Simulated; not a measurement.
# SnO2 (P4_2/mnm): H_O, q = 0, part 2 of 2

Wanted: the geometry of H_O at charge 0 in SnO2 (P4_2/mnm), and the states that it brings. We take a cell of 72 host atoms with 1 O taken out and 1 H put in.

Plane-wave PAW DFT, PBEsol and r2SCAN; relaxation and single points of a defect supercell.

So far: The starting structure; Geometry, PBEsol.

## 3. Single point on the relaxed structure

Level of this step: plane-wave PAW DFT, PBEsol; single point of a neutral defect supercell on the structure relaxed with PBEsol; PAW set soft_1.

Defect states can disperse in a cell of this size, so the energy is taken again at a 2×2×2 shifted mesh, on the relaxed structure. This run also reports how far each state near the gap is spread, and the spin density at the nuclei.

The sampling is now a 2×2×2 shifted mesh.

Input file q0_M1.point/input.yaml:

```yaml
crystal:
  checkpoint: "../q0_M1.relax.run"
  host: checkpoint
basis:
  ecutwfc: 420
  xc_grid: 2
hamiltonian:
  xc: pbesol
  pseudopotentials: { kind: paw, paw: { folder: soft_1 }, xc_functional: pbe }
kpoints:
  mp_grid: { grid: [2, 2, 2], shift: [0.5, 0.5, 0.5] }
magnetization:
  spin_polarized: true
  initial_magnetization: 1
  spin_locking: { lock_magnetization: hard }
scf:
  occupations: { method: fermi_dirac, width: 0.01 }
  max_iter: 60
output:
  forces: true
  eigenvalues: true
  charged_corrections:
    epsilon: [4.6, 4.6, 4.91]
    static_epsilon: [13.48, 13.48, 10.41]
    defect_position: [0.403126, 0.59683, 0.5]
  eigenstates: { localisation: true }
  populations: true
  efg: {}
checkpoint:
  read: "../q0_M1.relax.run"
  write: "../q0_M1.point.run"
  compress: false
  write_wavefunctions: false
  write_every: 100000
```

Launch:

```
dft run input.yaml --threads 4 --pin off --max-ram 15073MiB --backend cpu --events-out ev --progress --plain --runs-dir out
```

Numbers of over 12 decimals in the logs are rounded to 6 here.

Output:

```text
[...]
crystal.checkpoint: the structure is that of <dir>, a `relax` run, at its step 6: its result, under pbesol at a charge of 0 e; 72 atoms read, 0 with a starting moment; crystal.structure_sha256 for this input is
Sn: output.efg is read without spin–orbit coupling, which moves field gradients at and beside such atoms by some per cent and up to a factor of two; PAW files take it under magnetization.noncollinear and magnetization.spin_orbit
[...]
Crystal: 72 atoms, lattice volume = 876.309 Å³
Basis set: ecut = 420 eV, 17113 PW (Γ), exchange–correlation on 128×128×144 points (8 copies of the dense FFT grid, shifted against one another)
Bands: 382, of which v1, the nominal top of the filled ones, is band 310 counted from 1 (309 counted from 0)
Symmetry: 1 space group operations
[...]
k-points: 4 of 8 (time reversal used)
[...]
Stability of the state it starts from, as read at its close in the collinear treatment: not read negative (Ritz values of 1 − χ₀K, real part plus size of imaginary part, from 1.2 to 1.3, by its mixing steps under no symmetry); [...]
Starting moments: Σ|m| = 1 μB on 72 of 72 sites; this step starts from the density that it was given
[...]
iter 1 solved again at ethr=6.41e-7 eV; its pass at ethr=3.10e-3 eV (dr2=3.97e-3 eV) is discarded
[...]
SCF iter   8: F=-169172.101347 eV  HF=-169172.101347 eV  |F-HF|=7.89e-9  |Δ(HF+E_count)|=   7.07e-9  Δρ=6.75e-7 (↑6.75e-7 ↓6.34e-7)  dr2=1.15e-8  dr2_m=2.65e-10  M=1.000 μB ∫|m|=1.025 μB  ethr=4.89e-12  ⟨swp⟩=3.4  Hψ=6872  notcnv=0
SCF 1 converged in 8 iterations: F = -169172.101347 eV  dr2 = 1.15e-8
[...]
SCF converged after 8 iterations
[...]
Magnetization: 1.0000 μB (310.0000 up, 309.0000 down)
Absolute magnetization: 1.0098 μB (∫|ρ↑−ρ↓|, with the PAW one-centre terms)
[...]
Per-site moments (μB) at R_I (Å): [(0.00746355, 0.851079), (0.00809634, 0.850952), (0.00916291, 0.850958), [... 69 left out ...]
Free energy (F): -169172.101347 eV
[...]
Internal energy: -169172.101347 eV  (E = F + TS)
E sigma→0 (E₀):  -169172.101347 eV
Fermi energy:    11.170288 (↑ 11.584209, ↓ 10.018469) eV
[...]
--- Forces (eV/Å), atoms counted from 1 ---
  atom   1  Sn     0.00558990     0.01109621     0.00486797
  atom   2  Sn     0.00381925    -0.00281845     0.00105675
  [... 22 atoms left out ...]
  atom  25  Sn     0.03161583    -0.03338176     0.00051455
  [... 1 atom left out ...]
  atom  27  O     -0.03291790    -0.01060700    -0.04484378
  atom  28  H     -0.00924126     0.03632048    -0.00011901
  [... 1 atom left out ...]
  atom  30  O      0.01555176     0.02178879    -0.06594918
  [... 2 atoms left out ...]
  atom  33  O     -0.02991672    -0.01626812     0.07202370
  [... 2 atoms left out ...]
  atom  36  O      0.01141445     0.02662525     0.04095420
  [... 10 atoms left out ...]
  atom  47  O      0.03520113    -0.03234774    -0.00116851
  [... 14 atoms left out ...]
  atom  62  Sn    -0.00989132     0.00865248     0.02047978
  [... 5 atoms left out ...]
  atom  68  Sn    -0.01500360     0.00681241    -0.01792313
  atom  69  O      0.04753056     0.02055445     0.02757214
  [... 3 atoms left out ...]
  max |Σ_I F_I| component: 9.45e-6 eV/Å
--- PAW observables at the nuclei: V_zz in 10²¹ V/m², potentials from the cell's mean, atoms counted from 1 ---
  [... 48 lines on atoms farther from the defect left out ...]
  atom  25  Sn V_zz =    -8.664209   η = 0.7087   by run symmetry: allowed
            electrostatic potential = -8174.045496 V   contact ρ = 1309586.443847 e/Å³   contact ρ_s (e/Å³): all electrons +4.408402, valence +4.356249
  [... 2 lines on atoms farther from the defect left out ...]
  atom  27  O  V_zz =   -10.528006   η = 0.1793   by run symmetry: allowed
[...]
atom  28  H  V_zz =    -0.428735   η = 0.4524   by run symmetry: allowed
[...]
atom  30  O  V_zz =   -10.522620   η = 0.1863   by run symmetry: allowed
[...]
atom  33  O  V_zz =   -10.522974   η = 0.1860   by run symmetry: allowed
[...]
atom  36  O  V_zz =   -10.527223   η = 0.1800   by run symmetry: allowed
[...]
atom  47  O  V_zz =   -11.510957   η = 0.0561   by run symmetry: allowed
[...]
atom  62  Sn V_zz =   +10.590029   η = 0.0385   by run symmetry: allowed
[...]
atom  68  Sn V_zz =   +10.662102   η = 0.0362   by run symmetry: allowed
[...]
atom  69  O  V_zz =   -10.830440   η = 0.2899   by run symmetry: allowed
[...]
--- Band table (eV; the first three rows and the last of 8) ---
[...]
[... further k-points left out ...]
--- Löwdin populations: 72 sites ---
  site symbol       q [e]    m [muB]
     0     Sn     12.3042     0.0226
     1     Sn     12.3018     0.0248
  [... 22 atoms left out ...]
    24     Sn     12.3632     0.0250
  [... 1 atom left out ...]
    26      O      6.7891     0.0106
    27      H      1.2337     0.0158
  [... 1 atom left out ...]
    29      O      6.7892     0.0106
  [... 2 atoms left out ...]
    32      O      6.7892     0.0106
  [... 2 atoms left out ...]
    35      O      6.7890     0.0106
  [... 10 atoms left out ...]
    46      O      6.7843     0.0106
  [... 14 atoms left out ...]
    61     Sn     12.3692     0.0233
  [... 5 atoms left out ...]
    67     Sn     12.3688     0.0233
    68      O      6.7933     0.0101
  [... 3 atoms left out ...]
  spilling = 0.004854 (of n_electrons = 619.000000)
```

Elapsed: 4.7 min, on 4 threads of Arm Neoverse V1, shared host; peak memory 6.2 GiB.

Under PBEsol at a 2×2×2 shifted mesh the largest force component on this structure is 0.07 eV/Å.

States next to the filling edge at the first k-point, on the run's own zero (eigenstates.tsv). The participation number counts the atoms that a state is spread over, of 72; bands count from 0.

```csv
spin,band,energy (eV),occupation,participation,largest share on,share
down,303,8.464,1.00,33.9,O64,0.06
down,304,8.489,1.00,31.9,O65,0.06
down,305,8.544,1.00,28.1,O3,0.08
down,306,8.552,1.00,28.2,O42,0.07
down,307,8.579,1.00,37.8,O59,0.05
down,308,8.883,1.00,45.3,O16,0.03
down,309,11.220,0.00,69.6,H28,0.02
down,310,12.004,0.00,24.6,Sn25,0.13
down,311,12.242,0.00,21.1,Sn68,0.11
down,312,12.827,0.00,62.8,Sn68,0.03
down,313,13.019,0.00,64.5,Sn2,0.03
up,304,8.474,1.00,31.7,O65,0.06
up,305,8.529,1.00,28.2,O3,0.08
up,306,8.537,1.00,28.2,O42,0.07
up,307,8.565,1.00,38.0,O59,0.05
up,308,8.868,1.00,45.2,O16,0.03
up,309,11.192,1.00,69.6,H28,0.02
up,310,11.975,0.00,24.6,Sn25,0.13
up,311,12.215,0.00,21.0,Sn68,0.11
up,312,12.802,0.00,62.9,Sn68,0.03
up,313,12.993,0.00,64.5,Sn2,0.03
up,314,13.115,0.00,58.3,Sn25,0.04
```

Valence electrons by atom (Löwdin), nearest atoms first, with the excess over far atoms of the same element, which can also hold differences between inequivalent host sites (the log counts sites from 0):

| atom | distance from the centre (Å) | electrons | excess |
| --- | --- | --- | --- |
| H28 | 0.03 | 1.234 | - |
| Sn68 | 2.13 | 12.369 | 0.068 |
| Sn62 | 2.14 | 12.369 | 0.068 |
| Sn25 | 2.15 | 12.363 | 0.062 |
| O47 | 2.58 | 6.784 | -0.011 |
| O33 | 2.86 | 6.789 | -0.006 |
| O36 | 2.86 | 6.789 | -0.006 |
| O27 | 2.86 | 6.789 | -0.006 |

The atoms' spheres hold 0.61 of the 1 μB, none over 0.02 μB.

Contact couplings A = (2/3) μ0 ge μB gN μN ρs / (2S h), for each element's most abundant magnetic isotope:

| atom | isotope | distance from the centre (Å) | contact spin density (e/Å³) | A (MHz) |
| --- | --- | --- | --- | --- |
| Sn2 | 119Sn | 7.24 | 5.32 | -1321.6 |
| Sn14 | 119Sn | 5.69 | 4.95 | -1229.4 |
| Sn20 | 119Sn | 6.23 | 4.95 | -1229.1 |
| Sn8 | 119Sn | 5.70 | 4.95 | -1228.3 |
| Sn38 | 119Sn | 6.23 | 4.94 | -1227.8 |
| Sn67 | 119Sn | 4.83 | 4.92 | -1222.7 |
| Sn1 | 119Sn | 4.84 | 4.90 | -1216.8 |
| Sn55 | 119Sn | 4.84 | 4.87 | -1209.9 |
| Sn31 | 119Sn | 3.81 | 4.87 | -1208.6 |
| Sn19 | 119Sn | 3.82 | 4.86 | -1207.4 |

## 4. Single point, r2SCAN

r2SCAN on the same structure is run to see how far the result rests on the functional, though not on the errors that semilocal functionals share; the sampling changes too, to one point at (¼, ¼, ¼), so differences hold both changes. This run also reports how far each state near the gap is spread, and the spin density at the nuclei.

The sampling is now one point at (¼, ¼, ¼).

Input file q0_M1.r2scan/input.yaml:

```yaml
crystal:
  checkpoint: "../q0_M1.relax.run"
  host: checkpoint
basis:
  ecutwfc: 500
  xc_grid: 2
hamiltonian:
  xc: r2scan
  pseudopotentials: { kind: paw, paw: { folder: soft_1 } }
kpoints:
  mp_grid: { grid: [1, 1, 1], shift: [0.25, 0.25, 0.25] }
magnetization:
  spin_polarized: true
  initial_magnetization: 1
  spin_locking: { lock_magnetization: hard }
scf:
  occupations: { method: fermi_dirac, width: 0.01 }
  max_iter: 60
output:
  forces: true
  eigenvalues: true
  charged_corrections:
    epsilon: [4.6, 4.6, 4.91]
    static_epsilon: [13.48, 13.48, 10.41]
    defect_position: [0.403126, 0.59683, 0.5]
  eigenstates: { localisation: true }
  populations: true
  efg: {}
checkpoint:
  write: "../q0_M1.r2scan.run"
  compress: false
  write_wavefunctions: false
  write_every: 100000
```

Output:

```text
[...]
Warning: This run holds its total moment fixed (magnetization.spin_locking.lock_magnetization: hard) and mixes its density by anderson or broyden (scf.mixing.algorithm, typed or taken by auto). [...]
[...]
Crystal: 72 atoms, lattice volume = 876.309 Å³
Basis set: ecut = 500 eV, 22255 PW (Γ), exchange–correlation on 144×144×144 points (8 copies of the dense FFT grid, shifted against one another)
Bands: 382, of which v1, the nominal top of the filled ones, is band 310 counted from 1 (309 counted from 0)
Symmetry: 1 space group operations
[...]
k-points: 1
[...]
Starting moments: Σ|m| = 1 μB on 72 of 72 sites
[...]
atom  68  Sn V_zz =   +11.046883   η = 0.0192   by run symmetry: allowed
[...]
atom  69  O  V_zz =   -10.687673   η = 0.2947   by run symmetry: allowed
[...]
--- Band table (eV) ---
[...]
--- Löwdin populations: 72 sites ---
  site symbol       q [e]    m [muB]
     0     Sn     12.1726     0.0299
     1     Sn     12.1677     0.0273
  [... 22 atoms left out ...]
    24     Sn     12.2228     0.0158
  [... 1 atom left out ...]
    26      O      6.8546     0.0074
    27      H      1.2861     0.0143
  [... 1 atom left out ...]
    29      O      6.8546     0.0110
  [... 2 atoms left out ...]
    32      O      6.8546     0.0110
  [... 2 atoms left out ...]
    35      O      6.8545     0.0074
  [... 10 atoms left out ...]
    46      O      6.8493     0.0109
  [... 14 atoms left out ...]
    61     Sn     12.2332     0.0251
  [... 5 atoms left out ...]
    67     Sn     12.2329     0.0253
    68      O      6.8587     0.0061
  [... 3 atoms left out ...]
  spilling = 0.004980 (of n_electrons = 619.000000)
[key lines of the parts left out:]
SCF converged after 13 iterations
Magnetization: 1.0000 μB (310.0000 up, 309.0000 down)
Free energy (F): -171675.898219 eV
Fermi energy:    11.603906 (↑ 11.954187, ↓ 10.105229) eV
```

Elapsed: 2.2 min, on 4 threads; peak memory 4.3 GiB; 8.8 min of CPU time.

Under r2SCAN at one point at (¼, ¼, ¼) the largest force component on this structure is 0.06 eV/Å.

Under r2SCAN at one point at (¼, ¼, ¼), the highest filled state is spin up, spread over 69 of 72 atoms, and the lowest empty one, 0.06 eV above it, is spin down, spread over 69 of 72 atoms.

The atoms' spheres hold 0.59 of the 1 μB, none over 0.02 μB.

Contact couplings A = (2/3) μ0 ge μB gN μN ρs / (2S h), for each element's most abundant magnetic isotope:

| atom | isotope | distance from the centre (Å) | contact spin density (e/Å³) | A (MHz) |
| --- | --- | --- | --- | --- |
| Sn67 | 119Sn | 4.83 | 7.05 | -1750.8 |
| Sn1 | 119Sn | 4.84 | 7.02 | -1744.7 |
| Sn31 | 119Sn | 3.81 | 6.07 | -1507.1 |
| Sn19 | 119Sn | 3.82 | 6.06 | -1505.0 |
| Sn49 | 119Sn | 5.69 | 5.89 | -1462.8 |

## 5. Results

| Quantity | Value |
| --- | --- |
| charge | 0 |
| total moment | 1.00 μB, locked in the input |
| energy gained in the first finished relaxation of this state as set up | 1.87 eV, from the randomly displaced start |
| largest displacement from the ideal sites (PBEsol) | 0.09 Å |
| neighbours of H28 (PBEsol) | Sn 2.12, Sn 2.12, Sn 2.18, O 2.55, O 2.86, O 2.87, O 2.87, O 2.87, O 2.88, O 2.88, O 2.88, O 2.88 Å |
| move of H28 off its site | 0.02 Å |
| states at the filling edge (PBEsol, 2×2×2 shifted mesh) | highest filled above lowest empty |
| highest filled state at the first k-point (r2SCAN, one point at (¼, ¼, ¼)) | spin up, spread over 69 of 72 atoms |
| lowest empty state at the first k-point (r2SCAN, one point at (¼, ¼, ¼)) | 0.06 eV above it, spin down, spread over 69 of 72 atoms |

**Reading.** At charge 0 the cell relaxes by 1.87 eV from its start (a figure that depends in part on that start) in its first finished relaxation; after the last one (PBEsol) atoms stand up to 0.09 Å from the ideal sites; at the first k-point (r2SCAN, one point at (¼, ¼, ¼)) the highest filled state is spread over 69 of 72 atoms and the lowest empty one lies 0.06 eV above it. The energy fell by 1.870 eV from the randomly displaced start; against the sites as typed, Sn25 ends farthest off, by 0.09 Å, once the mean shift is taken out. Under PBEsol at a 2×2×2 shifted mesh, the highest filled level lies above the lowest empty one, over k-points or spin channels, under a smearing of 0.01 eV. Under PBEsol the spin or a carrier reads as spread out; as far as it is, those hyperfine couplings shrink as the cell grows and aren't those of a centre alone. Under r2SCAN the spin or a carrier reads as spread out; as far as it is, those hyperfine couplings shrink as the cell grows and aren't those of a centre alone. Keep in mind (PBEsol results): PBEsol makes the gap too small and tends to spread out bound carriers; spin–orbit coupling, which can matter with heavy atoms, is left out.

[Logs are printed without paths, hosts, clocks, repeated set-up lines and the standing remarks that a program may print on its own settings, such as how far it seeks lower states.]

[Hosts, paths, dates, database ids (printed as entryN), source tags and the programs' standing remarks are cut or masked in the printed files.]

[A defect's name tells the site on which it was built; relaxed atoms can leave that site.]

[For some hosts the program warned that the k-mesh of the response run may be too coarse for force constants and the static dielectric constant; such warnings are not shown here.]
